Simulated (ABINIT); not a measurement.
# C (Diamond): electron–phonon self-energy of the band edges in ABINIT, part 2 of 3

How far do phonons shift the band edges of C (Diamond), and how fast does the sum over wavevectors converge?

ABINIT 10.8.3; DFT PBE, scalar-relativistic, plane waves, PseudoDojo norm-conserving pseudopotentials.

So far. Step 3 (Linear response on the coarse mesh): The ε∞ is isotropic, 5.82. Step 6 (The electron–phonon self-energy, k-mesh 8×8×8, fine …): On the mass shell the zero-point shift moves by +156 meV from the mesh before. The band edge has moved to another point of the mesh, so part of the change comes from another state.

## 7. The electron–phonon self-energy, k-mesh 16×16×16, fine mesh 16×16×16

A denser mesh for the sum, with the potentials interpolated from the coarse one.

File eph_q16.abi:

```
# electron-phonon self-energy
optdriver 7
eph_task 4
getddb_filepath "merged_DDB"
getdvdb_filepath "merged_DVDB"
getwfk_filepath "nscf16_14o_WFK"
getpot_filepath "gso_POT"
ddb_ngqpt 4 4 4
eph_ngqpt_fine 16 16 16
eph_stern 1
eph_intmeth 1
zcut 0.01 eV
tmesh 0.0 100.0 9
gw_qprange 0
symsigma 1
eph_frohl_ntheta 12
nfreqsp 241
freqspmax 2.4 eV
prtphdos 0
mixprec 1
boxcutmin 1.1
tolwfr 1.0d-14

# basis, mesh and filling
ecut 41.0
ngkpt 16 16 16
nshiftk 1
shiftk 0.0 0.0 0.0
istwfk *1
occopt 1
nband 14
nstep 100
diemac 9.0
prtebands 0
prtgsr 0

# cell and atoms
acell 4.766014085 4.766014085 4.766014085
rprim 
    -0.7071067812 0.0 0.7071067812
    0.0 0.7071067812 0.7071067812
    -0.7071067812 0.7071067812 0.0
ntypat 1
znucl 6
natom 2
typat 1 1
xred 
    0.5 0.5 0.5
    0.25 0.25 0.25
pp_dirpath "./pseudo"
pseudos "C.upf"
```

The run is started by

```sh
> OMP_NUM_THREADS=1 mpirun -n 4 abinit eph_q16.abi > eph_q16.log
```

Numbers of over 12 decimals in the logs are rounded to 6 here.

What it wrote:

```text
- input  file    -> eph_q16.abi
- output file    -> eph_q16.abo
- root for input  files -> eph_q16i
- root for output files -> eph_q16o

 Symmetries : space group Fd -3 m (#227); Bravais cF (face-center cubic)
================================================================================
 Values of the parameters that define the memory need of the present run
     intxc =       0    ionmov =       0      iscf =       7    lmnmax =       4
     lnmax =       4     mgfft =      16  mpssoang =       2    mqgrid =    3001
[...]
tolwfr      1.00000000E-14
            tmesh      0.00000000E+00  1.00000000E+02  9.00000000E+00
            typat      1  1
           xangst     -1.7833699988E+00  1.7833699988E+00  1.7833699988E+00
[...]
xcart     -3.3700808788E+00  3.3700808788E+00  3.3700808788E+00
                      -1.6850404394E+00  1.6850404394E+00  1.6850404394E+00
             xred      5.0000000000E-01  5.0000000000E-01  5.0000000000E-01
                       2.5000000000E-01  2.5000000000E-01  2.5000000000E-01
             zcut      3.67493222E-04 Hartree
            znucl        6.00000

================================================================================
```

Elapsed: 46 s, on 4 MPI ranks of Intel Xeon at 2.80GHz (Skylake/Cascade Lake), shared host; peak memory 0.1 GiB; 3 min of CPU time.

Bands 1 to 4 are filled; E_QP and Z are left blank where the level sits near a pole and the linearised equation fails. Self energy, by row:

| T (K) | k1 | k2 | k3 | band | E_KS (eV) | E_QP (eV) | E_QP - E_KS (eV) | Re Sigma(E_KS) (eV) | Im Sigma(E_KS) (eV) | Z | Fan-Migdal (eV) | Debye-Waller (eV) |
| --- | --- | --- | --- | --- | --- | --- | --- | --- | --- | --- | --- | --- |
| 0 | 0 | 0 | 0 | 2 | 10.29 | 10.41 | 0.117 | 0.129 | -0.001 | 0.909 | -1.598 | 1.727 |
| 0 | 0 | 0 | 0 | 3 | 10.29 | 10.41 | 0.117 | 0.129 | -0.001 | 0.909 | -1.598 | 1.727 |
| 0 | 0 | 0 | 0 | 4 | 10.29 | 10.41 | 0.117 | 0.129 | -0.001 | 0.909 | -1.598 | 1.727 |
| 0 | 0 | 0 | 0 | 5 | 15.92 | - | - | -0.379 | -0.255 | - | -1.971 | 1.593 |
| 0 | 0 | 0 | 0 | 6 | 15.92 | - | - | -0.379 | -0.255 | - | -1.971 | 1.593 |
| 0 | 0 | 0 | 0 | 7 | 15.92 | - | - | -0.379 | -0.255 | - | -1.971 | 1.593 |
| 300 | 0 | 0 | 0 | 2 | 10.29 | 10.41 | 0.118 | 0.131 | -0.001 | 0.901 | -1.793 | 1.924 |
| 300 | 0 | 0 | 0 | 3 | 10.29 | 10.41 | 0.118 | 0.131 | -0.001 | 0.901 | -1.793 | 1.924 |
| 300 | 0 | 0 | 0 | 4 | 10.29 | 10.41 | 0.118 | 0.131 | -0.001 | 0.901 | -1.793 | 1.924 |
| 300 | 0 | 0 | 0 | 5 | 15.92 | - | - | -0.388 | -0.262 | - | -2.162 | 1.775 |
| 300 | 0 | 0 | 0 | 6 | 15.92 | - | - | -0.388 | -0.262 | - | -2.162 | 1.775 |
| 300 | 0 | 0 | 0 | 7 | 15.92 | - | - | -0.388 | -0.262 | - | -2.162 | 1.775 |
| 600 | 0 | 0 | 0 | 2 | 10.29 | 10.42 | 0.123 | 0.151 | -0.003 | 0.813 | -2.427 | 2.577 |
| 600 | 0 | 0 | 0 | 3 | 10.29 | 10.42 | 0.123 | 0.151 | -0.003 | 0.813 | -2.427 | 2.577 |
| 600 | 0 | 0 | 0 | 4 | 10.29 | 10.42 | 0.123 | 0.151 | -0.003 | 0.813 | -2.427 | 2.577 |
| 600 | 0 | 0 | 0 | 5 | 15.92 | - | - | -0.439 | -0.312 | - | -2.816 | 2.377 |
| 600 | 0 | 0 | 0 | 6 | 15.92 | - | - | -0.439 | -0.312 | - | -2.816 | 2.377 |
| 600 | 0 | 0 | 0 | 7 | 15.92 | - | - | -0.439 | -0.312 | - | -2.816 | 2.377 |
| 0 | 0.375 | 0.375 | 0 | 3 | 4.538 | - | - | -0.069 | -0.055 | - | -1.342 | 1.273 |
| 0 | 0.375 | 0.375 | 0 | 4 | 4.538 | - | - | -0.069 | -0.055 | - | -1.342 | 1.273 |
| 0 | 0.375 | 0.375 | 0 | 5 | 14.48 | 14.3 | -0.18 | -0.2 | -0.001 | 0.903 | -0.729 | 0.529 |
| 300 | 0.375 | 0.375 | 0 | 3 | 4.538 | - | - | -0.066 | -0.057 | - | -1.485 | 1.419 |
| 300 | 0.375 | 0.375 | 0 | 4 | 4.538 | - | - | -0.066 | -0.057 | - | -1.485 | 1.419 |
| 300 | 0.375 | 0.375 | 0 | 5 | 14.48 | 14.3 | -0.184 | -0.205 | -0.001 | 0.895 | -0.795 | 0.59 |
| 600 | 0.375 | 0.375 | 0 | 3 | 4.538 | - | - | -0.061 | -0.07 | - | -1.962 | 1.901 |
| 600 | 0.375 | 0.375 | 0 | 4 | 4.538 | - | - | -0.061 | -0.07 | - | -1.962 | 1.901 |
| 600 | 0.375 | 0.375 | 0 | 5 | 14.48 | 14.28 | -0.208 | -0.242 | -0.002 | 0.857 | -1.032 | 0.79 |

Non-adiabatic Allen-Heine-Cardona theory, fixed cell. Shift of the fundamental gap, on the mass shell against temperature:

| temperature (K) | shift of the fundamental gap, on the mass shell (meV) |
| --- | --- |
| 0 | -329 |
| 100 | -329 |
| 200 | -331 |
| 300 | -336 |
| 400 | -349 |
| 500 | -367 |
| 600 | -393 |
| 700 | -423 |
| 800 | -457 |

On the mass shell the zero-point shift moves by +1 meV from the mesh before.

## 8. Self-energy, k-mesh 24×24×24, fine mesh 24×24×24

A denser mesh for the sum, with the potentials interpolated from the coarse one.

eph_q24.abi, as its differences from eph_q16.abi of step 7:

```diff
@@ -5,6 +5,6 @@
 getdvdb_filepath "merged_DVDB"
-getwfk_filepath "nscf16_14o_WFK"
+getwfk_filepath "nscf24_14o_WFK"
 getpot_filepath "gso_POT"
 ddb_ngqpt 4 4 4
-eph_ngqpt_fine 16 16 16
+eph_ngqpt_fine 24 24 24
 eph_stern 1
@@ -25,3 +25,3 @@
 ecut 41.0
-ngkpt 16 16 16
+ngkpt 24 24 24
 nshiftk 1
```

The run is started by

```sh
> OMP_NUM_THREADS=1 mpirun -n 4 abinit eph_q24.abi > eph_q24.log
```

What it wrote:

```text
- input  file    -> eph_q24.abi
- output file    -> eph_q24.abo
- root for input  files -> eph_q24i
- root for output files -> eph_q24o

 Symmetries : space group Fd -3 m (#227); Bravais cF (face-center cubic)
================================================================================
 Values of the parameters that define the memory need of the present run
     intxc =       0    ionmov =       0      iscf =       7    lmnmax =       4
     lnmax =       4     mgfft =      16  mpssoang =       2    mqgrid =    3001
[...]
tolwfr      1.00000000E-14
            tmesh      0.00000000E+00  1.00000000E+02  9.00000000E+00
            typat      1  1
           xangst     -1.7833699988E+00  1.7833699988E+00  1.7833699988E+00
[...]
xcart     -3.3700808788E+00  3.3700808788E+00  3.3700808788E+00
                      -1.6850404394E+00  1.6850404394E+00  1.6850404394E+00
             xred      5.0000000000E-01  5.0000000000E-01  5.0000000000E-01
                       2.5000000000E-01  2.5000000000E-01  2.5000000000E-01
             zcut      3.67493222E-04 Hartree
            znucl        6.00000

================================================================================
```

Run time: 2.5 min. Hardware: 4 MPI ranks; peak memory 0.13 GiB.

Bands 1 to 4 are filled; E_QP and Z are left blank where the level sits near a pole and the linearised equation fails. Self energy, by row:

| T (K) | k1 | k2 | k3 | band | E_KS (eV) | E_QP (eV) | E_QP - E_KS (eV) | Re Sigma(E_KS) (eV) | Im Sigma(E_KS) (eV) | Z | Fan-Migdal (eV) | Debye-Waller (eV) |
| --- | --- | --- | --- | --- | --- | --- | --- | --- | --- | --- | --- | --- |
| 0 | 0 | 0 | 0 | 2 | 10.29 | 10.41 | 0.118 | 0.13 | -0.001 | 0.91 | -1.599 | 1.729 |
| 0 | 0 | 0 | 0 | 3 | 10.29 | 10.41 | 0.118 | 0.13 | -0.001 | 0.91 | -1.599 | 1.729 |
| 0 | 0 | 0 | 0 | 4 | 10.29 | 10.41 | 0.118 | 0.13 | -0.001 | 0.91 | -1.599 | 1.729 |
| 0 | 0 | 0 | 0 | 5 | 15.92 | - | - | -0.31 | -0.238 | - | -1.905 | 1.595 |
| 0 | 0 | 0 | 0 | 6 | 15.92 | - | - | -0.31 | -0.238 | - | -1.905 | 1.595 |
| 0 | 0 | 0 | 0 | 7 | 15.92 | - | - | -0.31 | -0.238 | - | -1.905 | 1.595 |
| 300 | 0 | 0 | 0 | 2 | 10.29 | 10.41 | 0.12 | 0.132 | -0.001 | 0.906 | -1.808 | 1.94 |
| 300 | 0 | 0 | 0 | 3 | 10.29 | 10.41 | 0.12 | 0.132 | -0.001 | 0.906 | -1.808 | 1.94 |
| 300 | 0 | 0 | 0 | 4 | 10.29 | 10.41 | 0.12 | 0.132 | -0.001 | 0.906 | -1.808 | 1.94 |
| 300 | 0 | 0 | 0 | 5 | 15.92 | - | - | -0.317 | -0.245 | - | -2.106 | 1.789 |
| 300 | 0 | 0 | 0 | 6 | 15.92 | - | - | -0.317 | -0.245 | - | -2.106 | 1.789 |
| 300 | 0 | 0 | 0 | 7 | 15.92 | - | - | -0.317 | -0.245 | - | -2.106 | 1.789 |
| 600 | 0 | 0 | 0 | 2 | 10.29 | 10.43 | 0.137 | 0.149 | -0.002 | 0.922 | -2.46 | 2.608 |
| 600 | 0 | 0 | 0 | 3 | 10.29 | 10.43 | 0.137 | 0.149 | -0.002 | 0.922 | -2.46 | 2.608 |
| 600 | 0 | 0 | 0 | 4 | 10.29 | 10.43 | 0.137 | 0.149 | -0.002 | 0.922 | -2.46 | 2.608 |
| 600 | 0 | 0 | 0 | 5 | 15.92 | - | - | -0.357 | -0.284 | - | -2.763 | 2.406 |
| 600 | 0 | 0 | 0 | 6 | 15.92 | - | - | -0.357 | -0.284 | - | -2.763 | 2.406 |
| 600 | 0 | 0 | 0 | 7 | 15.92 | - | - | -0.357 | -0.284 | - | -2.763 | 2.406 |
| 0 | 0.375 | 0.375 | 0 | 3 | 4.538 | 4.539 | 0.001 | 0.001 | -0.116 | 0.854 | -1.274 | 1.275 |
| 0 | 0.375 | 0.375 | 0 | 4 | 4.538 | 4.539 | 0.001 | 0.001 | -0.116 | 0.854 | -1.274 | 1.275 |
| 0 | 0.375 | 0.375 | 0 | 5 | 14.48 | 14.3 | -0.181 | -0.199 | -0.001 | 0.906 | -0.729 | 0.53 |
| 300 | 0.375 | 0.375 | 0 | 3 | 4.538 | 4.541 | 0.003 | 0.003 | -0.12 | 0.845 | -1.427 | 1.431 |
| 300 | 0.375 | 0.375 | 0 | 4 | 4.538 | 4.541 | 0.003 | 0.003 | -0.12 | 0.845 | -1.427 | 1.431 |
| 300 | 0.375 | 0.375 | 0 | 5 | 14.48 | 14.29 | -0.187 | -0.205 | -0.001 | 0.912 | -0.8 | 0.595 |
| 600 | 0.375 | 0.375 | 0 | 3 | 4.538 | 4.548 | 0.009 | 0.011 | -0.143 | 0.817 | -1.912 | 1.924 |
| 600 | 0.375 | 0.375 | 0 | 4 | 4.538 | 4.548 | 0.009 | 0.011 | -0.143 | 0.817 | -1.912 | 1.924 |
| 600 | 0.375 | 0.375 | 0 | 5 | 14.48 | 14.27 | -0.214 | -0.242 | -0.003 | 0.883 | -1.042 | 0.8 |

Non-adiabatic Allen-Heine-Cardona theory, fixed cell. Table of shift of the fundamental gap, on the mass shell by temperature:

| temperature (K) | shift of the fundamental gap, on the mass shell (meV) |
| --- | --- |
| 0 | -329 |
| 100 | -330 |
| 200 | -332 |
| 300 | -337 |
| 400 | -349 |
| 500 | -367 |
| 600 | -391 |
| 700 | -419 |
| 800 | -450 |

On the mass shell the zero-point shift moves by +0 meV from the mesh before.

## 9. Bands for the sum, k-mesh 32×32×32

Against step 4, at the same geometry, the k-mesh changes.

File nscf32_14.abi:

```
# bands on the mesh of the sum
iscf -2
getden_filepath "gso_DEN"
tolwfr 1.0d-16
nbdbuf 4
prtwf 1

# basis, mesh and filling
ecut 41.0
ngkpt 32 32 32
nshiftk 1
shiftk 0.0 0.0 0.0
istwfk *1
occopt 1
nband 18
nstep 100
diemac 9.0
prtebands 0
prtgsr 0

# cell and atoms
acell 4.766014085 4.766014085 4.766014085
rprim 
    -0.7071067812 0.0 0.7071067812
    0.0 0.7071067812 0.7071067812
    -0.7071067812 0.7071067812 0.0
ntypat 1
znucl 6
natom 2
typat 1 1
xred 
    0.5 0.5 0.5
    0.25 0.25 0.25
pp_dirpath "./pseudo"
pseudos "C.upf"
```

The mesh is denser.

The run is started by

```sh
> OMP_NUM_THREADS=1 mpirun -n 4 abinit nscf32_14.abi > nscf32_14.log
```

What it wrote:

```text
- input  file    -> nscf32_14.abi
- output file    -> nscf32_14.abo
- root for input  files -> nscf32_14i
- root for output files -> nscf32_14o

 Symmetries : space group Fd -3 m (#227); Bravais cF (face-center cubic)
================================================================================
 Values of the parameters that define the memory need of the present run
     intxc =       0    ionmov =       0      iscf =      -2    lmnmax =       4
     lnmax =       4     mgfft =      30  mpssoang =       2    mqgrid =    3001
[...]
0.00073    0.00073    0.00073    0.00073    0.00073    0.00073
                       [...]
                       outvars : Printing only first  50 k-points.
           xangst     -1.7833699988E+00  1.7833699988E+00  1.7833699988E+00
[...]
xcart     -3.3700808788E+00  3.3700808788E+00  3.3700808788E+00
                      -1.6850404394E+00  1.6850404394E+00  1.6850404394E+00
             xred      5.0000000000E-01  5.0000000000E-01  5.0000000000E-01
                       2.5000000000E-01  2.5000000000E-01  2.5000000000E-01
            znucl        6.00000

================================================================================
```

Wall time 2.5 min (4 MPI ranks); peak memory 0.13 GiB.

Numbers from this step:

```yaml
gap_on_the_mesh_of_this_run: 4.189 eV
```

Against step 4 (now k-mesh 32×32×32), the gap on the mesh of this run goes from 4.49 eV to 4.19 eV.

## 10. Self-energy, k-mesh 32×32×32, fine mesh 32×32×32

A denser mesh for the sum, with the potentials interpolated from the coarse one.

eph_q32.abi, as its differences from eph_q24.abi of step 8:

```diff
@@ -5,6 +5,6 @@
 getdvdb_filepath "merged_DVDB"
-getwfk_filepath "nscf24_14o_WFK"
+getwfk_filepath "nscf32_14o_WFK"
 getpot_filepath "gso_POT"
 ddb_ngqpt 4 4 4
-eph_ngqpt_fine 24 24 24
+eph_ngqpt_fine 32 32 32
 eph_stern 1
@@ -25,3 +25,3 @@
 ecut 41.0
-ngkpt 24 24 24
+ngkpt 32 32 32
 nshiftk 1
```

The run is started by

```sh
> OMP_NUM_THREADS=1 mpirun -n 4 abinit eph_q32.abi > eph_q32.log
```

What it wrote:

```text
- input  file    -> eph_q32.abi
- output file    -> eph_q32.abo
- root for input  files -> eph_q32i
- root for output files -> eph_q32o

 Symmetries : space group Fd -3 m (#227); Bravais cF (face-center cubic)
================================================================================
 Values of the parameters that define the memory need of the present run
     intxc =       0    ionmov =       0      iscf =       7    lmnmax =       4
     lnmax =       4     mgfft =      16  mpssoang =       2    mqgrid =    3001
[...]
tolwfr      1.00000000E-14
            tmesh      0.00000000E+00  1.00000000E+02  9.00000000E+00
            typat      1  1
           xangst     -1.7833699988E+00  1.7833699988E+00  1.7833699988E+00
[...]
xcart     -3.3700808788E+00  3.3700808788E+00  3.3700808788E+00
                      -1.6850404394E+00  1.6850404394E+00  1.6850404394E+00
             xred      5.0000000000E-01  5.0000000000E-01  5.0000000000E-01
                       2.5000000000E-01  2.5000000000E-01  2.5000000000E-01
             zcut      3.67493222E-04 Hartree
            znucl        6.00000

================================================================================
```

Run time: 6 min. Hardware: 4 MPI ranks; peak memory 0.19 GiB.

Bands 1 to 4 are filled; E_QP and Z are left blank where the level sits near a pole and the linearised equation fails. Self energy, by row:

| T (K) | k1 | k2 | k3 | band | E_KS (eV) | E_QP (eV) | E_QP - E_KS (eV) | Re Sigma(E_KS) (eV) | Im Sigma(E_KS) (eV) | Z | Fan-Migdal (eV) | Debye-Waller (eV) |
| --- | --- | --- | --- | --- | --- | --- | --- | --- | --- | --- | --- | --- |
| 0 | 0 | 0 | 0 | 2 | 10.29 | 10.41 | 0.119 | 0.13 | -0.001 | 0.91 | -1.6 | 1.73 |
| 0 | 0 | 0 | 0 | 3 | 10.29 | 10.41 | 0.119 | 0.13 | -0.001 | 0.91 | -1.6 | 1.73 |
| 0 | 0 | 0 | 0 | 4 | 10.29 | 10.41 | 0.119 | 0.13 | -0.001 | 0.91 | -1.6 | 1.73 |
| 0 | 0 | 0 | 0 | 5 | 15.92 | - | - | -0.309 | -0.164 | - | -1.905 | 1.596 |
| 0 | 0 | 0 | 0 | 6 | 15.92 | - | - | -0.309 | -0.164 | - | -1.905 | 1.596 |
| 0 | 0 | 0 | 0 | 7 | 15.92 | - | - | -0.309 | -0.164 | - | -1.905 | 1.596 |
| 300 | 0 | 0 | 0 | 2 | 10.29 | 10.41 | 0.119 | 0.132 | -0.001 | 0.901 | -1.815 | 1.948 |
| 300 | 0 | 0 | 0 | 3 | 10.29 | 10.41 | 0.119 | 0.132 | -0.001 | 0.901 | -1.815 | 1.948 |
| 300 | 0 | 0 | 0 | 4 | 10.29 | 10.41 | 0.119 | 0.132 | -0.001 | 0.901 | -1.815 | 1.948 |
| 300 | 0 | 0 | 0 | 5 | 15.92 | - | - | -0.316 | -0.173 | - | -2.112 | 1.796 |
| 300 | 0 | 0 | 0 | 6 | 15.92 | - | - | -0.316 | -0.173 | - | -2.112 | 1.796 |
| 300 | 0 | 0 | 0 | 7 | 15.92 | - | - | -0.316 | -0.173 | - | -2.112 | 1.796 |
| 600 | 0 | 0 | 0 | 2 | 10.29 | 10.42 | 0.126 | 0.149 | -0.002 | 0.845 | -2.475 | 2.624 |
| 600 | 0 | 0 | 0 | 3 | 10.29 | 10.42 | 0.126 | 0.149 | -0.002 | 0.845 | -2.475 | 2.624 |
| 600 | 0 | 0 | 0 | 4 | 10.29 | 10.42 | 0.126 | 0.149 | -0.002 | 0.845 | -2.475 | 2.624 |
| 600 | 0 | 0 | 0 | 5 | 15.92 | - | - | -0.358 | -0.215 | - | -2.779 | 2.42 |
| 600 | 0 | 0 | 0 | 6 | 15.92 | - | - | -0.358 | -0.215 | - | -2.779 | 2.42 |
| 600 | 0 | 0 | 0 | 7 | 15.92 | - | - | -0.358 | -0.215 | - | -2.779 | 2.42 |
| 0 | 0.375 | 0.375 | 0 | 3 | 4.538 | - | - | -0.017 | -0.102 | - | -1.293 | 1.276 |
| 0 | 0.375 | 0.375 | 0 | 4 | 4.538 | - | - | -0.017 | -0.102 | - | -1.293 | 1.276 |
| 0 | 0.375 | 0.375 | 0 | 5 | 14.48 | 14.3 | -0.181 | -0.199 | -0.001 | 0.906 | -0.73 | 0.53 |
| 300 | 0.375 | 0.375 | 0 | 3 | 4.538 | - | - | -0.015 | -0.106 | - | -1.451 | 1.436 |
| 300 | 0.375 | 0.375 | 0 | 4 | 4.538 | - | - | -0.015 | -0.106 | - | -1.451 | 1.436 |
| 300 | 0.375 | 0.375 | 0 | 5 | 14.48 | 14.3 | -0.184 | -0.205 | -0.001 | 0.898 | -0.802 | 0.597 |
| 600 | 0.375 | 0.375 | 0 | 3 | 4.538 | - | - | -0.011 | -0.127 | - | -1.946 | 1.935 |
| 600 | 0.375 | 0.375 | 0 | 4 | 4.538 | - | - | -0.011 | -0.127 | - | -1.946 | 1.935 |
| 600 | 0.375 | 0.375 | 0 | 5 | 14.48 | 14.27 | -0.214 | -0.243 | -0.003 | 0.883 | -1.047 | 0.804 |

Non-adiabatic Allen-Heine-Cardona theory, fixed cell. Table of shift of the fundamental gap, on the mass shell by temperature:

| temperature (K) | shift of the fundamental gap, on the mass shell (meV) |
| --- | --- |
| 0 | -329 |
| 100 | -330 |
| 200 | -332 |
| 300 | -337 |
| 400 | -350 |
| 500 | -368 |
| 600 | -392 |
| 700 | -420 |
| 800 | -452 |

On the mass shell the zero-point shift moves by +0 meV from the mesh before.

[end of part 2 of 3]

[Launcher and loader lines and one remark on files are left out of these logs.]

[Logs are printed without paths, hosts, clocks, repeated set-up lines and the standing remarks that a program may print on its own settings, such as how far it seeks lower states.]

[Hosts, paths, dates, database ids (printed as entryN), source tags and the programs' standing remarks are cut or masked in the printed files.]
